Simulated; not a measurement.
# Do the potentials matter for GW? SiO2 (Cristobalite) at Γ

How far do the atomic datasets move the G0W0 levels of SiO2 (Cristobalite)?

Main program and level: unnamed code; G0W0 on PBE, plane waves, several kinds of atomic data.

The database entry behind the starting cell lists a temperature of 340 K, so it need not match the best structure at ambient conditions.

## Step 1: Starting point

Symmetry: P4_12_12, No. 92, tetragonal system. Conventional cell: a = 4.982 Å, b = 4.982 Å, c = 6.963 Å, α = 90.00°, β = 90.00°, γ = 90.00°. Nearest to Si lie 4 O at 1.60 to 1.61 Å. O has 2 Si at 1.60 to 1.61 Å nearest. Farther neighbours and most contacts between anions are not listed.

The cell and positions come from the Crystallography Open Database and are kept as given unless a step says otherwise.

## Step 2: PAW set soft_1 data

G0W0 replaces the xc potential by the self-energy, built once from these orbitals. Only a window of levels is corrected, while the sums run over the empty bands that the input names. This step takes PAW set soft_1 files.

This step: G0W0 on PBE, plane waves, PAW; PAW set soft_1.

input.yaml

```yaml
crystal:
  lattice:
    - [4.982, 0.0, 0.0]
    - [0.0, 4.982, 0.0]
    - [0.0, 0.0, 6.963]
  atoms:
    - { symbol: Si, position: [0.29897, 0.29897, 0.0] }
    - { symbol: Si, position: [0.20103, 0.79897, 0.25] }
    - { symbol: Si, position: [0.70103, 0.70103, 0.5] }
    - { symbol: Si, position: [0.79897, 0.20103, 0.75] }
    - { symbol: O, position: [0.23989, 0.10347, 0.17813] }
    - { symbol: O, position: [0.39653, 0.73989, 0.42813] }
    - { symbol: O, position: [0.76011, 0.89653, 0.67813] }
    - { symbol: O, position: [0.60347, 0.26011, 0.92813] }
    - { symbol: O, position: [0.73989, 0.39653, 0.57187] }
    - { symbol: O, position: [0.89653, 0.76011, 0.32187] }
    - { symbol: O, position: [0.26011, 0.60347, 0.07187] }
    - { symbol: O, position: [0.10347, 0.23989, 0.82187] }
kpoints:
  mp_grid: { grid: [2, 2, 2] }
hamiltonian:
  xc: pbe
  pseudopotentials: { kind: paw, paw: { folder: soft_1 } }
scf:
  occupations: { method: fixed }
gw:
  n_empty_bands: 720
  ecut_chi: 150.0
  qp_bands: [v6, c3]
  qp_kpoints: [[0, 0, 0]]
  screening: { model: contour_deformation }
```

On the command line:

```bash
$ dft run input.yaml --threads 2 --pin off --max-ram 73728MiB --backend cuda --events-out ev --progress --plain --runs-dir out --devices 1 --max-vram 13GiB
```

Numbers of over 12 decimals in the logs are rounded to 6 here.

The program printed:

```text
GPUs: using 1 of 1 available (devices: 1).
Engine: dft, x86_64-unknown-linux-gnu
Pseudopotentials: kind: paw
Pseudopotential: Si, paw, valence charge 4, recommended cutoff 420 eV (normal), soft_1/Si.paw
Pseudopotential: O, paw, valence charge 6, recommended cutoff 420 eV (normal), soft_1/O.paw
Functional definition: PBE
  parameter kappa = 0.804
  parameter beta = 0.066725
  exchange = pbe_x(kappa = kappa, mu = beta*pi^2/3)
  correlation = pbe_c(beta = beta)
device memory: the entry about to start is reckoned to put 1.7 GiB on a device that reports 56.6 GiB free (of which the cap on the GPU budget leaves the run 13.0 GiB)
GPU FFT provider: cuFFT
GPU libraries: cuBLAS 13.8.2, cuFFT 12.4.0, cuSOLVER 12.3.4
Crystal: 12 atoms, lattice volume = 172.824 Å³
Basis set: ecut = 420 eV, 3387 PW (Γ)
Bands: 44, of which v1, the nominal top of the filled ones, is band 32 counted from 1 (31 counted from 0)
Symmetry: 8 space group operations
Space group: P41212 (ITA 92), of the structure as read, at distance tolerance 5.6e-5 Å
k-points: 6 of 8
Non-local potential: Si, projectors of the file, l = 0: 2, l = 1: 2, l = 2: 1
Non-local potential: O, projectors of the file, l = 0: 2, l = 1: 2, l = 2: 1
PAW form: soft (Blöchl's): semilocal exchange-correlation on the pseudo side does not see the compensation charge
PAW one-centre angular grid: Si, 110 points (default); XC on 64 Gauss nodes
PAW one-centre angular grid: O, 110 points (default); XC on 64 Gauss nodes
Initial density: superposition of atomic densities (chi_scale 0.1, normalization cell, long waves kept (reshape's long-wave potential 0.00 eV rms))
Initial wavefunctions: pseudopotential atomic-orbital guess
GPU buffer pool allocated for 62208 grid points (all kernels)
GPU transforms: local potential and band sums: pruned to the plane-wave sphere, on 36×36×48
Functional: x = pbe(κ = 0.804, μ = 0.219515), c = pbe(β = 0.066725)
SCF iter   1: F=—  HF=-7103.488128 eV  |F-HF|=—  |Δ(HF+E_count)|=         —  Δρ=1.28e-1  dr2=2.54e1  ethr=3.10e-3  ⟨swp⟩=4.8  Hψ=1041  notcnv=0  defer=49
preconditioner: auto → Resta (q_TF=auto, 2.312 Å⁻¹)  ε∞=2.5  [insulator: Δε(μ)=7.424 eV  Ē_g=18.191 eV  n_scr=36 (ndim 8)  ℏωp=22.6 eV  f_vac=0.116  ε∞_Penn≈2.5]
SCF iter   2: F=—  HF=-7096.381988 eV  |F-HF|=—  |Δ(HF+E_count)|=    7.11e0  Δρ=4.21e-2  dr2=1.29e0  ethr=3.10e-3  ⟨swp⟩=4.0  Hψ=701  notcnv=0  defer=55
SCF iter   3: F=—  HF=-7096.275502 eV  |F-HF|=—  |Δ(HF+E_count)|=   1.06e-1  Δρ=2.07e-2  dr2=4.20e-1  ethr=2.01e-3  ⟨swp⟩=2.0  Hψ=244  notcnv=0  defer=55
SCF iter   4: F=—  HF=-7096.283811 eV  |F-HF|=—  |Δ(HF+E_count)|=   8.31e-3  Δρ=1.55e-3  dr2=3.73e-3  ethr=6.57e-4  ⟨swp⟩=3.0  Hψ=424  notcnv=0  defer=56
SCF iter   5: F=—  HF=-7096.289146 eV  |F-HF|=—  |Δ(HF+E_count)|=   5.34e-3  Δρ=3.90e-4  dr2=1.97e-4  ethr=5.82e-6  ⟨swp⟩=3.7  Hψ=468  notcnv=0  defer=57
SCF iter   6: F=—  HF=-7096.289223 eV  |F-HF|=—  |Δ(HF+E_count)|=   7.70e-5  Δρ=5.04e-5  dr2=4.77e-6  ethr=3.08e-7  ⟨swp⟩=2.0  Hψ=394  notcnv=0  defer=57
SCF iter   7: F=—  HF=-7096.289235 eV  |F-HF|=—  |Δ(HF+E_count)|=   1.17e-5  Δρ=9.64e-6  dr2=1.46e-7  ethr=7.45e-9  ⟨swp⟩=2.0  Hψ=448  notcnv=0  defer=57
SCF iter   8: F=-7096.289235 eV  HF=-7096.289235 eV  |F-HF|=7.96e-9  |Δ(HF+E_count)|=   2.66e-7  Δρ=2.28e-6  dr2=6.60e-9  ethr=1.56e-10  ⟨swp⟩=14.0  Hψ=1406  notcnv=0
SCF 1 converged in 8 iterations: F = -7096.289235 eV  dr2 = 6.60e-9
[...]
device memory: the entry about to start is reckoned to put 2.1 GiB on a device that reports 55.8 GiB free (of which the cap on the GPU budget leaves the run 13.0 GiB)
NSCF: frozen V_eff on 6 k-points
[...]
device memory: the entry about to start is reckoned to put 4.3 GiB on a device that reports 55.8 GiB free (of which the cap on the GPU budget leaves the run 13.0 GiB)
NSCF: frozen V_eff on 6 k-points
G₀W₀ screening: q 1/6
[... further progress lines ...]
SCF converged after 8 iterations
Free energy (F): -7096.289235 eV
Harris-Foulkes:  -7096.289235 eV  (|F-HF|=7.96e-9)
Internal energy: -7096.289235 eV  (E = F + TS)
E sigma→0 (E₀):  -7096.289235 eV
Fermi energy:    1.323669 eV
--- Per-component energies (eV) ---
  E_band       = -359.380718
  E_kinetic    = 1560.317688
  E_local      = -4519.597287  (includes V_loc(G=0)·N_el)
  E_nonlocal   = 508.774599
  E_hartree    = 1694.293075
  E_xc         = -805.070723
  E_vxc        = -930.446001  (∫ρ·V_xc dr)
  E_paw        = -3359.183878  (= ΣΔE_a)
  E_vpaw       = -367.020084  (= ΣTr[D̂ρ^β])
  E_aug_tail   = 0.006702  (compensation charges beyond the density's cutoff)
  E_ewald      = -2175.829413
  E_smearing   = -0.000000  (= −TS)
  E_closure    = 0.000000  (closes the sum)
  Σ components = -7096.289235   (vs F -7096.289235, Δ=0.00e0)
--- Band table (eV; the first three rows and the last of 6) ---
  k-point 0: bands = [... 28 lower, 0.6673, 1.0528, 1.0528, 1.3237, 7.0876, 10.2082, 10.2082, 10.6186, ... 8 higher]
  k-point 1: bands = [... 28 lower, 0.8135, 0.8135, 0.9318, 0.9318, 8.3219, 8.3219, 10.8509, 10.8509, ... 8 higher]
  k-point 2: bands = [... 28 lower, 0.6776, 0.6776, 0.8530, 0.8530, 9.1304, 9.1304, 10.6602, 10.6602, ... 8 higher]
  k-point 5: bands = [... 28 lower, 0.6912, 0.6912, 0.6912, 0.6912, 10.6196, 10.6196, 10.6196, 10.6196, ... 8 higher]
--- G₀W₀: contour deformation, 6 samples at zero and on the imaginary axis and 1 off it, 8 q-points, 720 empty bands' worth ---
  eigenvalues of the whole cell's RPA ε∞ on this k-mesh (on a slab, of 1 + 4πα/V) = 2.1507, 2.1755, 2.1755; static W/v taken at q = 0 is 0.460722
    ik  band        ε_KS         Σx   Σc(E_QP)       V_xc       Z   E_QP_lin       E_QP  E_QP is
     0    27      0.0133   -25.7613     4.1904   -19.4523  0.8036    -2.1479    -2.1052  root
     0    28      0.1268   -26.3307     4.1466   -20.1169  0.8052    -1.9792    -1.9404  root
     0    29      0.6673   -26.6497     4.0868   -20.5682  0.8071    -1.3617    -1.3273  root
     0    30      1.0528   -26.9506     4.0785   -20.9346  0.8071    -0.9161    -0.8846  root
     0    31      1.0528   -26.9506     4.0785   -20.9346  0.8071    -0.9161    -0.8846  root
     0    32      1.3237   -26.8802     4.0372   -20.9299  0.8077    -0.6195    -0.5893  root
     0    33      7.0876    -6.4706    -3.1917   -10.7497  0.8735     8.1810     8.1750  root
     0    34     10.2082    -5.9624    -3.7079   -11.0560  0.8651    11.6055    11.5939  root
     0    35     10.2082    -5.9624    -3.7079   -11.0560  0.8651    11.6055    11.5939  root
```

It took 11 s on 1 × NVIDIA H100 80GB HBM3 (shared by 6 runs) with 2 threads of AMD EPYC 7R13 (Zen 3), shared host; peak memory 1.5 GiB; 11 s of CPU time.

This step gave:

```yaml
bands_summed: 752
rpa_eps_infinity_on_this_mesh_eigenvalues: 2.151, 2.176, 2.176
plane_waves_in_the_screening_matrix: 697
q_points_in_the_mesh: 8
least_direct_g0w0_gap_on_the_computed_points: 8.764 eV
```

## Step 3: Hard PAW data

This step: G0W0 on PBE, plane waves, PAW.

Changes to input.yaml since step 2:

```diff
@@ -22,3 +22,3 @@
   xc: pbe
-  pseudopotentials: { kind: paw, paw: { folder: soft_1 } }
+  pseudopotentials: { kind: paw, source: dft }
 scf:
```

The program printed:

```text
GPUs: using 1 of 1 available (devices: 1).
[...]
GPU FFT provider: cuFFT
GPU libraries: cuBLAS 13.8.2, cuFFT 12.4.0, cuSOLVER 12.3.4
Crystal: 12 atoms, lattice volume = 172.824 Å³
Basis set: ecut = 930 eV, 11163 PW (Γ)
Bands: 44, of which v1, the nominal top of the filled ones, is band 32 counted from 1 (31 counted from 0)
Symmetry: 8 space group operations
[...]
k-points: 6 of 8
[...]
GPU buffer pool allocated for 288000 grid points (all kernels)
[...]
SCF iter   1: F=—  HF=-7103.363834 eV  |F-HF|=—  |Δ(HF+E_count)|=         —  Δρ=1.30e-1  dr2=2.56e1  ethr=3.10e-3  ⟨swp⟩=6.2  Hψ=1172  notcnv=0  defer=55
[...]
SCF iter   8: F=-7095.904167 eV  HF=-7095.904167 eV  |F-HF|=7.67e-9  |Δ(HF+E_count)|=   5.10e-7  Δρ=3.37e-6  dr2=9.89e-9  ethr=1.56e-10  ⟨swp⟩=16.7  Hψ=1455  notcnv=0
SCF 1 converged in 8 iterations: F = -7095.904167 eV  dr2 = 9.89e-9
[...]
NSCF: frozen V_eff on 6 k-points
[...]
G₀W₀ screening: q 1/6
[... further progress lines ...]
SCF converged after 8 iterations
Free energy (F): -7095.904167 eV
[...]
Internal energy: -7095.904167 eV  (E = F + TS)
E sigma→0 (E₀):  -7095.904167 eV
Fermi energy:    1.340888 eV
[...]
--- Band table (eV; the first three rows and the last of 6) ---
  k-point 0: bands = [... 28 lower, 0.6813, 1.0680, 1.0680, 1.3409, 7.1055, 10.2184, 10.2184, 10.6317, ... 8 higher]
  k-point 1: bands = [... 28 lower, 0.8288, 0.8288, 0.9478, 0.9478, 8.3396, 8.3396, 10.8593, 10.8593, ... 8 higher]
  k-point 2: bands = [... 28 lower, 0.6937, 0.6937, 0.8681, 0.8681, 9.1478, 9.1478, 10.6705, 10.6705, ... 8 higher]
  k-point 5: bands = [... 28 lower, 0.7069, 0.7069, 0.7069, 0.7069, 10.6335, 10.6335, 10.6335, 10.6335, ... 8 higher]
[...]
0    27      0.0286   -25.7364     4.1549   -19.4359  0.8035    -2.1609    -2.1170  root
     0    28      0.1395   -26.3131     4.1108   -20.1044  0.8051    -1.9984    -1.9584  root
     0    29      0.6813   -26.6317     4.0469   -20.5560  0.8070    -1.3830    -1.3474  root
     0    30      1.0680   -26.9489     4.0396   -20.9288  0.8070    -0.9453    -0.9123  root
     0    31      1.0680   -26.9489     4.0396   -20.9288  0.8070    -0.9453    -0.9123  root
     0    32      1.3409   -26.8810     3.9983   -20.9241  0.8076    -0.6495    -0.6177  root
     0    33      7.1055    -6.4745    -3.1920   -10.7569  0.8736     8.2020     8.1960  root
     0    34     10.2184    -5.8664    -3.7366   -11.0070  0.8649    11.6343    11.6223  root
     0    35     10.2184    -5.8664    -3.7366   -11.0070  0.8649    11.6343    11.6223  root
```

The job ended after 12 s (1 × NVIDIA H100 80GB HBM3 (shared by 6 runs) with 2 threads; peak memory 2.3 GiB; 16 s of CPU time).

Numbers from this step:

```yaml
bands_summed: 752
rpa_eps_infinity_on_this_mesh_eigenvalues: 2.148, 2.173, 2.173
plane_waves_in_the_screening_matrix: 697
q_points_in_the_mesh: 8
least_direct_g0w0_gap_on_the_computed_points: 8.814 eV
```

## Step 4: Norm-conserving data

This step: G0W0 on PBE, plane waves, norm-conserving pseudopotentials.

Changes to input.yaml since step 3:

```diff
@@ -22,3 +22,3 @@
   xc: pbe
-  pseudopotentials: { kind: paw, source: dft }
+  pseudopotentials: { kind: nc }
 scf:
```

The program printed:

```text
GPUs: using 1 of 1 available (devices: 1).
[...]
GPU FFT provider: cuFFT
GPU libraries: cuBLAS 13.8.2, cuFFT 12.4.0, cuSOLVER 12.3.4
Crystal: 12 atoms, lattice volume = 172.824 Å³
Basis set: ecut = 1240 eV, 17159 PW (Γ)
Bands: 44, of which v1, the nominal top of the filled ones, is band 32 counted from 1 (31 counted from 0)
Symmetry: 8 space group operations
[...]
k-points: 6 of 8
[...]
0    30      1.0678   -26.9679     4.0544   -20.9378  0.8068    -0.9407    -0.9078  root
     0    31      1.0678   -26.9679     4.0544   -20.9378  0.8068    -0.9407    -0.9078  root
     0    32      1.3349   -26.8996     4.0128   -20.9331  0.8075    -0.6504    -0.6188  root
     0    33      7.1067    -6.4987    -3.1928   -10.7900  0.8734     8.2112     8.2051  root
     0    34     10.2130    -5.9575    -3.7311   -11.0829  0.8650    11.6192    11.6074  root
     0    35     10.2130    -5.9575    -3.7311   -11.0829  0.8650    11.6192    11.6074  root
[key lines of the parts left out:]
SCF converged after 8 iterations
Free energy (F): -4187.823133 eV
Fermi energy:    1.334921 eV
```

Elapsed: 14 s, on 1 × NVIDIA H100 80GB HBM3 (shared by 6 runs) with 2 threads; peak memory 2.8 GiB; 17 s of CPU time.

Numbers from this step:

```
bands summed                                 : 752
RPA ε∞ on this mesh (eigenvalues)            : 2.150, 2.174, 2.174
plane waves in the screening matrix          : 697
least direct G0W0 gap on the computed points : 8.824 eV
```

## Step 5: All-electron data

This step: G0W0 on PBE, plane waves, all-electron datasets made for the crystal.

Changes to input.yaml since step 4:

```diff
@@ -22,3 +22,3 @@
   xc: pbe
-  pseudopotentials: { kind: nc }
+  pseudopotentials: { kind: all_electron }
 scf:
```

The program printed:

```text
GPUs: using 1 of 1 available (devices: 1).
[...]
GPU FFT provider: cuFFT
GPU libraries: cuBLAS 13.8.2, cuFFT 12.4.0, cuSOLVER 12.3.4
Crystal: 12 atoms, lattice volume = 172.824 Å³
Basis set: ecut = 2640 eV, 53203 PW (Γ), exchange–correlation on 180×180×240 points (8 copies of the dense FFT grid, shifted against one another)
Bands: 72, of which v1, the nominal top of the filled ones, is band 60 counted from 1 (59 counted from 0)
[...]
0    58      1.8580   -26.9505     4.0484   -20.9286  0.8077    -0.1479    -0.1153  root
     0    59      1.8580   -26.9505     4.0484   -20.9286  0.8077    -0.1479    -0.1153  root
     0    60      2.1308   -26.8782     4.0079   -20.9206  0.8083     0.1500     0.1812  root
     0    61      7.8969    -6.4630    -3.2246   -10.7413  0.8742     8.9562     8.9506  root
     0    62     11.0064    -5.9275    -3.7790   -11.0386  0.8659    12.3492    12.3385  root
     0    63     11.0064    -5.9275    -3.7790   -11.0386  0.8659    12.3492    12.3385  root
[key lines of the parts left out:]
SCF converged after 8 iterations
Free energy (F): -47969.602937 eV
Fermi energy:    2.130833 eV
```

Run time: 35 s. Hardware: 1 × NVIDIA H100 80GB HBM3 (shared by 6 runs) with 2 threads; peak memory 6.8 GiB; 46 s of CPU time.

Numbers from this step:

```
bands summed                                 : 780
RPA ε∞ on this mesh (eigenvalues)            : 2.161, 2.185, 2.185
plane waves in the screening matrix          : 697
least direct G0W0 gap on the computed points : 8.769 eV
```

## Step 6: The levels at Γ

PBE levels at Γ, in eV from the top filled level at Γ, which need not be the valence top:

```
band  PAW set soft_1  hard PAW  norm-conserving  all-electron
  v6          -1.310    -1.312           -1.312        -1.314
  v5          -1.197    -1.201           -1.191        -1.202
  v4          -0.656    -0.660           -0.655        -0.660
  v3          -0.271    -0.273           -0.267        -0.273
  v2          -0.271    -0.273           -0.267        -0.273
  v1           0.000     0.000            0.000         0.000
  c1           5.764     5.765            5.772         5.766
  c2           8.884     8.878            8.878         8.876
  c3           8.884     8.878            8.878         8.876
```

G0W0 levels at Γ, in eV from the top filled level at Γ, which need not be the valence top:

```
band  PAW set soft_1  hard PAW  norm-conserving  all-electron
  v6          -1.516    -1.499           -1.512        -1.517
  v5          -1.351    -1.341           -1.336        -1.356
  v4          -0.738    -0.730           -0.734        -0.740
  v3          -0.295    -0.295           -0.289        -0.296
  v2          -0.295    -0.295           -0.289        -0.296
  v1           0.000     0.000            0.000         0.000
  c1           8.764     8.814            8.824         8.769
  c2          12.183    12.240           12.226        12.157
  c3          12.183    12.240           12.226        12.157
```

Times are wall times on 1 × NVIDIA H100 80GB HBM3 (shared by 6 runs) with 2 threads of AMD EPYC 7R13 (Zen 3), shared host, good to a factor of about two.

```
           data  cutoff (eV)  plane waves  electrons  time  host memory (GiB)
 PAW set soft_1          420         3387       64.0  11 s                1.5
       hard PAW          930        11163       64.0  12 s                2.3
norm-conserving         1240        17159       64.0  14 s                2.8
   all-electron         2640        53203      120.0  35 s                6.8
```

## Step 7: Results

* PAW set soft_1: direct gap at Γ 8.76 eV (start 5.76 eV)
* hard PAW: direct gap at Γ 8.81 eV (start 5.76 eV)
* norm-conserving: direct gap at Γ 8.82 eV (start 5.77 eV)
* all-electron: direct gap at Γ 8.77 eV (start 5.77 eV)
* settings: 2×2×2 mesh, 720 empty bands, screening to 150 eV

**Reading.** Against the all-electron run, the direct G0W0 gap at Γ differs by −0.01 eV (PAW set soft_1), +0.04 eV (hard PAW) and +0.05 eV (norm-conserving), and the starting gap by −0.002, −0.002 and +0.01 eV. The largest difference in any level is +0.08 eV, for c2 on hard PAW data. All runs share mesh, empty bands and screening cutoff, which are modest; harder data converge more slowly in bands, so part of the differences is basis error.

[Paths, hosts, dates, memory and timing lines, banners, echoed tables and standing remarks are left out of the program output.]

[Logs are printed without paths, hosts, clocks, repeated set-up lines and the standing remarks that a program may print on its own settings, such as how far it seeks lower states.]

[Runs of the session that timed out or met a known fault of the program may be left out.]

[Cells called generated may have been cut or substituted from an entry of the Crystallography Open Database or the Materials Project.]

[Hosts, paths, dates, database ids (printed as entryN), source tags and the programs' standing remarks are cut or masked in the printed files.]
